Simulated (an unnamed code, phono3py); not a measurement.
# CdF2 (Fm-3m): solver, mesh and scattering choices in phono3py, part 3 of 5

Aim: with force constants in hand, see how mesh, solver, isotopes and boundaries change the conductivity of CdF2.

Measurements to reproduce:
- thermal conductivity 4.3 W/m/K near room temperature (given in “Predicting the lattice thermal conductivity of solids by solving the Boltzmann transport equation: AFLOW - AAPL an automated, accurate and efficient framework”, 2017, arXiv:1611.05481)

phono3py 4.10.0; DFT LDA, scalar-relativistic, plane waves, PAW; phono3py on the unnamed code's force constants.

So far, κ at 300 K (W/m/K): step 2 (relaxation-time solution) 4.95; step 10 (q-mesh of the transport sums 23×23×23) 4.99; step 11 (q-mesh of the transport sums 29×29×29) 5.05; step 13 (boundary mean free path 0.01 micrometre) 2.98; step 14 (boundary mean free path 0.3 micrometre) 4.67.

## 15. Direct solution of the linearised equation, third order supercell 3×3×3, supercell 6×6×6

Solving the linearised equation directly keeps the heat that normal processes pass on between modes; it is dearer, so the mesh may be smaller.

Input file phono3py.yaml:

```yaml
phono3py:
  version: "4.10.0"
  frequency_unit_conversion_factor: 15.633302
  symmetry_tolerance: 1.00000e-05

physical_unit:
  atomic_mass: "AMU"
  length: "angstrom"

space_group:
  type: "Fm-3m"
  number: 225
  Hall_symbol: "-F 4 2 3"

primitive_matrix:
- [  1.000000000000000,  0.000000000000000,  0.000000000000000 ]
- [  0.000000000000000,  1.000000000000000,  0.000000000000000 ]
- [  0.000000000000000,  0.000000000000000,  1.000000000000000 ]

supercell_matrix:
- [   3,   0,   0 ]
- [   0,   3,   0 ]
- [   0,   0,   3 ]

# [primitive_cell block left out]
unit_cell:
  lattice:
  - [     0.000000000000000,     2.648717937700000,     2.648717937700000 ] # a
  - [     2.648717937700000,     0.000000000000000,     2.648717937700000 ] # b
  - [     2.648717937700000,     2.648717937700000,     0.000000000000000 ] # c
  points:
  - symbol: Cd # 1
    coordinates: [  0.000000000000000,  0.000000000000000,  0.000000000000000 ]
    mass: 112.414000
    reduced_to: 1
  - symbol: F # 2
    coordinates: [  0.250000000000000,  0.250000000000000,  0.250000000000000 ]
    mass: 18.998403
    reduced_to: 2
  - symbol: F # 3
    coordinates: [  0.750000000000000,  0.750000000000000,  0.750000000000000 ]
    mass: 18.998403
    reduced_to: 3

# [supercell block left out]
phonon_supercell_matrix:
- [   6,   0,   0 ]
- [   0,   6,   0 ]
- [   0,   0,   6 ]

# [phonon_primitive_cell block left out]
# [phonon_supercell block left out]
nac:
  born_effective_charge:
  - # 1 (Cd)
    - [  2.458694307874369,  0.000000000000000,  0.000000000000000 ]
    - [  0.000000000000000,  2.458694307874369,  0.000000000000000 ]
    - [  0.000000000000000,  0.000000000000000,  2.458694307874369 ]
  - # 2 (F)
    - [ -1.229347153937185,  0.000000000000000,  0.000000000000000 ]
    - [  0.000000000000000, -1.229347153937185,  0.000000000000000 ]
    - [  0.000000000000000,  0.000000000000000, -1.229347153937185 ]
  - # 3 (F)
    - [ -1.229347153937185,  0.000000000000000,  0.000000000000000 ]
    - [  0.000000000000000, -1.229347153937185,  0.000000000000000 ]
    - [  0.000000000000000,  0.000000000000000, -1.229347153937185 ]
  dielectric_constant:
    - [  2.931820119307208,  0.000000000000000,  0.000000000000000 ]
    - [  0.000000000000000,  2.931820119307208,  0.000000000000000 ]
    - [  0.000000000000000,  0.000000000000000,  2.931820119307208 ]
  unit_conversion_factor: 14.399645
```

On the command line:

```console
$ phono3py phono3py.yaml --mesh 15 15 15 --lbte --isotope --ts 100 300 600
```

Log:

```text
[banner, memory and clock lines left out]
Rust backend (phonors) using rayon (16 threads).
Running in phono3py.load mode.
Spglib version 2.8.0
----------------------------- General settings -----------------------------
Run mode: conductivity-LBTE
HDF5 data compression filter: gzip
Crystal structure was read from "phono3py.yaml".
Supercell (dim): [3 3 3]
Phonon supercell (dim-fc2): [6 6 6]
Primitive matrix:
  [1. 0. 0.]
  [0. 1. 0.]
  [0. 0. 1.]
Spacegroup: Fm-3m (225)
Use -v option to watch primitive cell, unit cell, and supercell structures.
NAC parameters were read from "phono3py.yaml".
fc3 was read from "fc3.hdf5".
fc2 was read from "fc2.hdf5".
----------------------------- Force constants ------------------------------
Max drift of fc3: -0.00000000 (xxx) -0.00000000 (xxx) -0.00000000 (xxx)
Max drift of fc2: -0.00000000 (zz) -0.00000000 (zz)
--------------------------- Calculation settings ---------------------------
Non-analytical term correction (NAC): True
NAC unit conversion factor:  14.39964
BZ integration: Tetrahedron-method
Temperatures: 100.0  300.0  600.0
Cutoff frequency: 0.01
Mesh sampling: [ 15 15 15 ]
Generating grid system ... [ 15 15 15 ]
fc3-r2q-transformation over three atoms: True
--------------------------- Phonon calculations ----------------------------
  PRB 50, 13035(R) (1994), PRB 55, 10355 (1997)
  G-cutoff distance: 1.24, Number of G-points: 307, Lambda: 0.22
Running harmonic phonon calculations...
------------------- Lattice thermal conductivity (LBTE) -------------------
Running heat capacity calculations...
Running velocity calculations...
Running isotope scattering calculations with tetrahedron method...
======================= Grid point 0 (1/120) =======================
q-point: ( 0.00  0.00  0.00)
Boundary mean free path (millimeter): 1000.000
Mass variance parameters: 2.72e-04 0.00e+00 0.00e+00
Number of triplets: 120
Frequency     group velocity (x, y, z)     |gv|
  -0.000   (   0.000    0.000    0.000)    0.000
  -0.000   (   0.000    0.000    0.000)    0.000
  -0.000   (   0.000    0.000    0.000)    0.000
   7.103   (   0.000    0.000    0.000)    0.000
   7.103   (   0.000    0.000    0.000)    0.000
   7.103   (   0.000    0.000    0.000)    0.000
   9.555   (   0.000    0.000    0.000)    0.000
   9.555   (   0.000    0.000    0.000)    0.000
   9.555   (   0.000    0.000    0.000)    0.000
======================= Grid point 1 (2/120) =======================
q-point: ( 0.07  0.00  0.00)
Boundary mean free path (millimeter): 1000.000
Mass variance parameters: 2.72e-04 0.00e+00 0.00e+00
Number of triplets: 344
Frequency     group velocity (x, y, z)     |gv|
   0.574   ( -14.940   14.940   14.940)   25.876
   0.574   ( -14.940   14.940   14.940)   25.876
   1.062   ( -27.891   27.891   27.891)   48.309
   7.125   (  -1.216    1.216    1.216)    2.105
   7.125   (  -1.216    1.216    1.216)    2.105
   9.541   (   0.779   -0.779   -0.779)    1.349
   9.541   (   0.779   -0.779   -0.779)    1.349
[...]
[117 grid points left out]
======================= Grid point 802 (120/120) =======================
q-point: (-0.27  0.47  0.20)
Boundary mean free path (millimeter): 1000.000
Mass variance parameters: 2.72e-04 0.00e+00 0.00e+00
Number of triplets: 904
Frequency     group velocity (x, y, z)     |gv|
[...]
4.058   (   1.984    7.673   -0.000)    7.925
   4.333   ( -19.987   -8.973    0.000)   21.909
   4.623   (  -3.470   20.822   -0.000)   21.109
   4.882   (  -1.801  -19.310    0.000)   19.394
   8.455   (   1.463   48.123   -0.000)   48.145
   9.056   (  -2.713  -42.884    0.000)   42.970
  11.263   (   4.374    1.894   -0.000)    4.767
  12.109   (   2.091   -1.446   -0.000)    2.542
=================== End of collection of collisions ===================
- Collision matrix shape (1, 3, 120, 9, 3, 120, 9, 3)
- Averaging collision matrix elements by phonon degeneracy [0.131s]
- Making collision matrix symmetric (Rust) [0.009s]
Diagonalize by scipy.linalg.lapack.dsyev sum=1.8e+02 d=2.8e-14 [67.643s]
Pinv by ignoring 1014/3240 dims under abs(eig)<1.0e-08 (np.dot) [0.011s]
----------- Thermal conductivity (W/m-k) with tetrahedron method -----------
#  T(K)        xx         yy         zz         yz         xz         xy
  100.0      17.243     17.243     17.243     -0.000     -0.000      0.000
  (RTA)      17.125     17.125     17.125     -0.000     -0.000      0.000
Diagonalize by scipy.linalg.lapack.dsyev sum=5.0e+02 d=-5.7e-14 [69.270s]
Pinv by ignoring 1014/3240 dims under abs(eig)<1.0e-08 (np.dot) [0.012s]
#  T(K)        xx         yy         zz         yz         xz         xy
  300.0       4.914      4.914      4.914     -0.000     -0.000      0.000
  (RTA)       4.842      4.842      4.842     -0.000      0.000      0.000
Diagonalize by scipy.linalg.lapack.dsyev sum=9.9e+02 d=-2.3e-13 [69.448s]
Pinv by ignoring 1014/3240 dims under abs(eig)<1.0e-08 (np.dot) [0.012s]
#  T(K)        xx         yy         zz         yz         xz         xy
  600.0       2.442      2.442      2.442     -0.000     -0.000      0.000
  (RTA)       2.403      2.403      2.403     -0.000     -0.000      0.000
Thermal conductivity related properties were written into
"kappa-m151515.hdf5".
Eigenvalues of collision matrix were written into "coleigs-m151515.hdf5"
Summary of calculation was written in "phono3py.yaml".
```

Run time: 4 min. Hardware: 16 threads of Arm Neoverse N1, shared host; peak memory 0.45 GiB.

Read from the output:

```yaml
kappa_at_300_k: 4.914 W/m/K
kappa_xx_yy_zz_at_300_k: 4.914, 4.914, 4.914 W/m/K
```

W/m/K. Kappa, by row:

```csv
T (K),xx,yy,zz,yz,xz,xy,RTA mean
100,17.24,17.24,17.24,0,0,0,17.13
300,4.914,4.914,4.914,0,0,0,4.842
600,2.442,2.442,2.442,0,0,0,2.403
```

On this mesh the direct solution gives 4.91 W/(m K) at 300 K, against 4.84 in the relaxation-time approximation.

## 16. Adding coherences, third order supercell 3×3×3, supercell 6×6×6

Close branches can carry heat by tunnelling between them, which the particle picture leaves out; this version of phono3py is known to put the term a few per cent high.

phono3py.yaml is that of step 15.

On the command line:

```console
$ phono3py phono3py.yaml --mesh 21 21 21 --br --isotope --tt smm19 --ts 100 150 200 300 400 500 600 800
```

Log:

```text
[banner, memory and clock lines left out]
Rust backend (phonors) using rayon (16 threads).
Running in phono3py.load mode.
Spglib version 2.8.0
----------------------------- General settings -----------------------------
Run mode: conductivity-RTA
HDF5 data compression filter: gzip
Crystal structure was read from "phono3py.yaml".
Supercell (dim): [3 3 3]
Phonon supercell (dim-fc2): [6 6 6]
Primitive matrix:
  [1. 0. 0.]
  [0. 1. 0.]
  [0. 0. 1.]
Spacegroup: Fm-3m (225)
Use -v option to watch primitive cell, unit cell, and supercell structures.
NAC parameters were read from "phono3py.yaml".
fc3 was read from "fc3.hdf5".
fc2 was read from "fc2.hdf5".
----------------------------- Force constants ------------------------------
Max drift of fc3: -0.00000000 (xxx) -0.00000000 (xxx) -0.00000000 (xxx)
Max drift of fc2: -0.00000000 (zz) -0.00000000 (zz)
--------------------------- Calculation settings ---------------------------
Non-analytical term correction (NAC): True
NAC unit conversion factor:  14.39964
BZ integration: Tetrahedron-method
Temperature:  100.0  150.0  200.0  300.0  400.0 ... 800.0
Cutoff frequency: 0.01
Mesh sampling: [ 21 21 21 ]
Generating grid system ... [ 21 21 21 ]
fc3-r2q-transformation over three atoms: True
Optional transport type: SMM19
--------------------------- Phonon calculations ----------------------------
  PRB 50, 13035(R) (1994), PRB 55, 10355 (1997)
  G-cutoff distance: 1.24, Number of G-points: 307, Lambda: 0.22
Running harmonic phonon calculations...
-------------------- Lattice thermal conductivity (RTA) --------------------
Running heat capacity calculations...
Running velocity calculations...
Running isotope scattering calculations with tetrahedron method...
======================= Grid point 0 (1/286) =======================
q-point: ( 0.00  0.00  0.00)
Boundary mean free path (millimeter): 1000.000
Mass variance parameters: 2.72e-04 0.00e+00 0.00e+00
Number of triplets: 286
Frequency     group velocity (x, y, z)     |gv|
  -0.000   (   0.000    0.000    0.000)    0.000
  -0.000   (   0.000    0.000    0.000)    0.000
  -0.000   (   0.000    0.000    0.000)    0.000
   7.103   (   0.000    0.000    0.000)    0.000
   7.103   (   0.000    0.000    0.000)    0.000
   7.103   (   0.000    0.000    0.000)    0.000
   9.555   (   0.000    0.000    0.000)    0.000
   9.555   (   0.000    0.000    0.000)    0.000
   9.555   (   0.000    0.000    0.000)    0.000
======================= Grid point 1 (2/286) =======================
q-point: ( 0.05  0.00  0.00)
Boundary mean free path (millimeter): 1000.000
Mass variance parameters: 2.72e-04 0.00e+00 0.00e+00
Number of triplets: 891
Frequency     group velocity (x, y, z)     |gv|
   0.412   ( -15.132   15.132   15.132)   26.210
   0.412   ( -15.132   15.132   15.132)   26.210
   0.760   ( -28.072   28.072   28.072)   48.623
   7.114   (  -0.819    0.819    0.819)    1.418
   7.114   (  -0.819    0.819    0.819)    1.418
   9.548   (   0.533   -0.533   -0.533)    0.924
   9.548   (   0.533   -0.533   -0.533)    0.924
[...]
[283 grid points left out]
======================= Grid point 2458 (286/286) =======================
q-point: ( 0.71  0.48  0.24)
Boundary mean free path (millimeter): 1000.000
Mass variance parameters: 2.72e-04 0.00e+00 0.00e+00
Number of triplets: 2431
Frequency     group velocity (x, y, z)     |gv|
[...]
4.124   (  -0.000    0.637   -4.321)    4.368
   4.195   (  -0.000    2.028   -5.608)    5.964
   4.662   (  -0.000   19.170   -4.747)   19.749
   4.840   (   0.000  -20.868   -1.577)   20.927
   8.560   (   0.000   47.448   -2.109)   47.494
   8.956   (  -0.000  -43.760    1.151)   43.775
  11.281   (  -0.000    0.960    2.707)    2.872
  12.113   (   0.000   -0.878    1.678)    1.894
=================== End of collection of collisions ===================
----------- Thermal conductivity (W/m-k) with tetrahedron method -----------
#          T(K)        xx         yy         zz         yz         xz         xy
K_intra   100.0      17.599     17.599     17.599     -0.000     -0.000      0.000
K_intra   150.0      10.455     10.455     10.455     -0.000     -0.000      0.000
K_intra   200.0       7.577      7.577      7.577     -0.000     -0.000      0.000
K_intra   300.0       4.954      4.954      4.954     -0.000     -0.000      0.000
K_intra   400.0       3.697      3.697      3.697     -0.000     -0.000      0.000
K_intra   500.0       2.952      2.952      2.952     -0.000     -0.000      0.000
K_intra   600.0       2.458      2.458      2.458     -0.000     -0.000      0.000
K_intra   800.0       1.842      1.842      1.842     -0.000     -0.000      0.000

K_inter   100.0       0.249      0.249      0.249     -0.000     -0.000      0.000
K_inter   150.0       0.298      0.298      0.298     -0.000     -0.000      0.000
K_inter   200.0       0.343      0.343      0.343     -0.000     -0.000      0.000
K_inter   300.0       0.397      0.397      0.397     -0.000     -0.000      0.000
K_inter   400.0       0.426      0.426      0.426     -0.000     -0.000      0.000
K_inter   500.0       0.443      0.443      0.443     -0.000     -0.000      0.000
K_inter   600.0       0.452      0.452      0.452     -0.000     -0.000      0.000
K_inter   800.0       0.459      0.459      0.459     -0.000      0.000      0.000

K_TOT     100.0      17.848     17.848     17.848     -0.000     -0.000      0.000
K_TOT     150.0      10.753     10.753     10.753     -0.000     -0.000      0.000
K_TOT     200.0       7.920      7.920      7.920     -0.000     -0.000      0.000
K_TOT     300.0       5.352      5.352      5.352     -0.000     -0.000      0.000
K_TOT     400.0       4.123      4.123      4.123     -0.000     -0.000      0.000
K_TOT     500.0       3.394      3.394      3.394     -0.000     -0.000      0.000
K_TOT     600.0       2.910      2.910      2.910     -0.000     -0.000      0.000
K_TOT     800.0       2.301      2.301      2.301     -0.000     -0.000      0.000

Thermal conductivity related properties were written into
"kappa-m212121.hdf5".
Summary of calculation was written in "phono3py.yaml".
```

Run time: 2.6 min. Hardware: 16 threads; peak memory 0.43 GiB; 38 min of CPU time.

This step gave:

```yaml
kappa_at_300_k: 5.352 W/m/K
kappa_xx_yy_zz_at_300_k: 5.352, 5.352, 5.352 W/m/K
```

W/m/K. Kappa, by row:

```
T (K)     xx     yy     zz  yz  xz  xy  intra mean  inter mean
  100  17.85  17.85  17.85   0   0   0        17.6      0.2495
  150  10.75  10.75  10.75   0   0   0       10.46       0.298
  200   7.92   7.92   7.92   0   0   0       7.577      0.3432
  300  5.352  5.352  5.352   0   0   0       4.954      0.3973
  400  4.123  4.123  4.123   0   0   0       3.697      0.4261
  500  3.394  3.394  3.394   0   0   0       2.952      0.4425
  600   2.91   2.91   2.91   0   0   0       2.458      0.4519
  800  2.301  2.301  2.301   0   0   0       1.842      0.4592
```

κ at 300 K goes from 4.95 in the base run to 5.35 W/(m K).

## 17. Gaussian smearing, third order supercell 3×3×3, supercell 6×6×6

A Gaussian replaces the tetrahedron method for energy conservation; its width must match the mesh.

phono3py.yaml is that of step 16.

On the command line:

```console
$ phono3py phono3py.yaml --mesh 21 21 21 --br --isotope --sigma 0.05 --ts 100 300 600
```

Log:

```text
[banner, memory and clock lines left out]
Rust backend (phonors) using rayon (16 threads).
Running in phono3py.load mode.
Spglib version 2.8.0
----------------------------- General settings -----------------------------
Run mode: conductivity-RTA
HDF5 data compression filter: gzip
Crystal structure was read from "phono3py.yaml".
Supercell (dim): [3 3 3]
Phonon supercell (dim-fc2): [6 6 6]
Primitive matrix:
  [1. 0. 0.]
  [0. 1. 0.]
  [0. 0. 1.]
Spacegroup: Fm-3m (225)
Use -v option to watch primitive cell, unit cell, and supercell structures.
NAC parameters were read from "phono3py.yaml".
fc3 was read from "fc3.hdf5".
fc2 was read from "fc2.hdf5".
----------------------------- Force constants ------------------------------
Max drift of fc3: -0.00000000 (xxx) -0.00000000 (xxx) -0.00000000 (xxx)
Max drift of fc2: -0.00000000 (zz) -0.00000000 (zz)
--------------------------- Calculation settings ---------------------------
Non-analytical term correction (NAC): True
NAC unit conversion factor:  14.39964
BZ integration: Smearing=0.05
Temperature:  100.0  300.0  600.0
Cutoff frequency: 0.01
Mesh sampling: [ 21 21 21 ]
Generating grid system ... [ 21 21 21 ]
fc3-r2q-transformation over three atoms: True
--------------------------- Phonon calculations ----------------------------
  PRB 50, 13035(R) (1994), PRB 55, 10355 (1997)
  G-cutoff distance: 1.24, Number of G-points: 307, Lambda: 0.22
Running harmonic phonon calculations...
-------------------- Lattice thermal conductivity (RTA) --------------------
Running heat capacity calculations...
Running velocity calculations...
Running isotope scattering calculations sigma=0.05...
======================= Grid point 0 (1/286) =======================
q-point: ( 0.00  0.00  0.00)
Boundary mean free path (millimeter): 1000.000
Mass variance parameters: 2.72e-04 0.00e+00 0.00e+00
Number of triplets: 286
Frequency     group velocity (x, y, z)     |gv|
  -0.000   (   0.000    0.000    0.000)    0.000
  -0.000   (   0.000    0.000    0.000)    0.000
  -0.000   (   0.000    0.000    0.000)    0.000
   7.103   (   0.000    0.000    0.000)    0.000
   7.103   (   0.000    0.000    0.000)    0.000
   7.103   (   0.000    0.000    0.000)    0.000
   9.555   (   0.000    0.000    0.000)    0.000
   9.555   (   0.000    0.000    0.000)    0.000
   9.555   (   0.000    0.000    0.000)    0.000
======================= Grid point 1 (2/286) =======================
q-point: ( 0.05  0.00  0.00)
Boundary mean free path (millimeter): 1000.000
Mass variance parameters: 2.72e-04 0.00e+00 0.00e+00
Number of triplets: 891
Frequency     group velocity (x, y, z)     |gv|
   0.412   ( -15.132   15.132   15.132)   26.210
   0.412   ( -15.132   15.132   15.132)   26.210
   0.760   ( -28.072   28.072   28.072)   48.623
   7.114   (  -0.819    0.819    0.819)    1.418
   7.114   (  -0.819    0.819    0.819)    1.418
   9.548   (   0.533   -0.533   -0.533)    0.924
   9.548   (   0.533   -0.533   -0.533)    0.924
[...]
[283 grid points left out]
======================= Grid point 2458 (286/286) =======================
q-point: ( 0.71  0.48  0.24)
Boundary mean free path (millimeter): 1000.000
Mass variance parameters: 2.72e-04 0.00e+00 0.00e+00
Number of triplets: 2431
Frequency     group velocity (x, y, z)     |gv|
[...]
4.124   (  -0.000    0.637   -4.321)    4.368
   4.195   (  -0.000    2.028   -5.608)    5.964
   4.662   (  -0.000   19.170   -4.747)   19.749
   4.840   (   0.000  -20.868   -1.577)   20.927
   8.560   (   0.000   47.448   -2.109)   47.494
   8.956   (  -0.000  -43.760    1.151)   43.775
  11.281   (  -0.000    0.960    2.707)    2.872
  12.113   (   0.000   -0.878    1.678)    1.894
=================== End of collection of collisions ===================
----------- Thermal conductivity (W/m-k) for sigma=0.05 -----------
#  T(K)        xx         yy         zz         yz         xz         xy
  100.0      17.319     17.319     17.319     -0.000     -0.000      0.000
  300.0       4.900      4.900      4.900     -0.000     -0.000      0.000
  600.0       2.432      2.432      2.432     -0.000     -0.000      0.000

Thermal conductivity related properties and sigma 0.05
were written into "kappa-m212121-s0.05.hdf5".
Summary of calculation was written in "phono3py.yaml".
```

The job ended after 2.4 min (16 threads; peak memory 0.43 GiB).

This step gave:

| Item | Value |
| --- | --- |
| κ at 300 K | 4.9 W/m/K |
| κ xx, yy, zz at 300 K | 4.9, 4.9, 4.9 W/m/K |

W/m/K. Kappa, by row:

| T (K) | xx | yy | zz | yz | xz | xy |
| --- | --- | --- | --- | --- | --- | --- |
| 100 | 17.32 | 17.32 | 17.32 | 0 | 0 | 0 |
| 300 | 4.9 | 4.9 | 4.9 | 0 | 0 | 0 |
| 600 | 2.432 | 2.432 | 2.432 | 0 | 0 | 0 |

κ at 300 K goes from 4.95 in the base run to 4.9 W/(m K).

(Continued in part 4 of 5.)

[Long decimals in the printed logs are rounded to 6 places.]

[Logs are printed without paths, hosts, clocks, repeated set-up lines and the standing remarks that a program may print on its own settings, such as how far it seeks lower states.]

[Hosts, paths, dates, database ids (printed as entryN), source tags and the programs' standing remarks are cut or masked in the printed files.]

[Where the starting crystal was built by hand or by swapping elements, it need not be the compound's stable phase.]

[A step with changed settings may run another functional than the one named; its input shows which.]

[Pressures of single members of a volume series are the stress at the run's cutoff; with an incomplete basis they can lie off −dE/dV of the same runs, and they are not shown converged.]
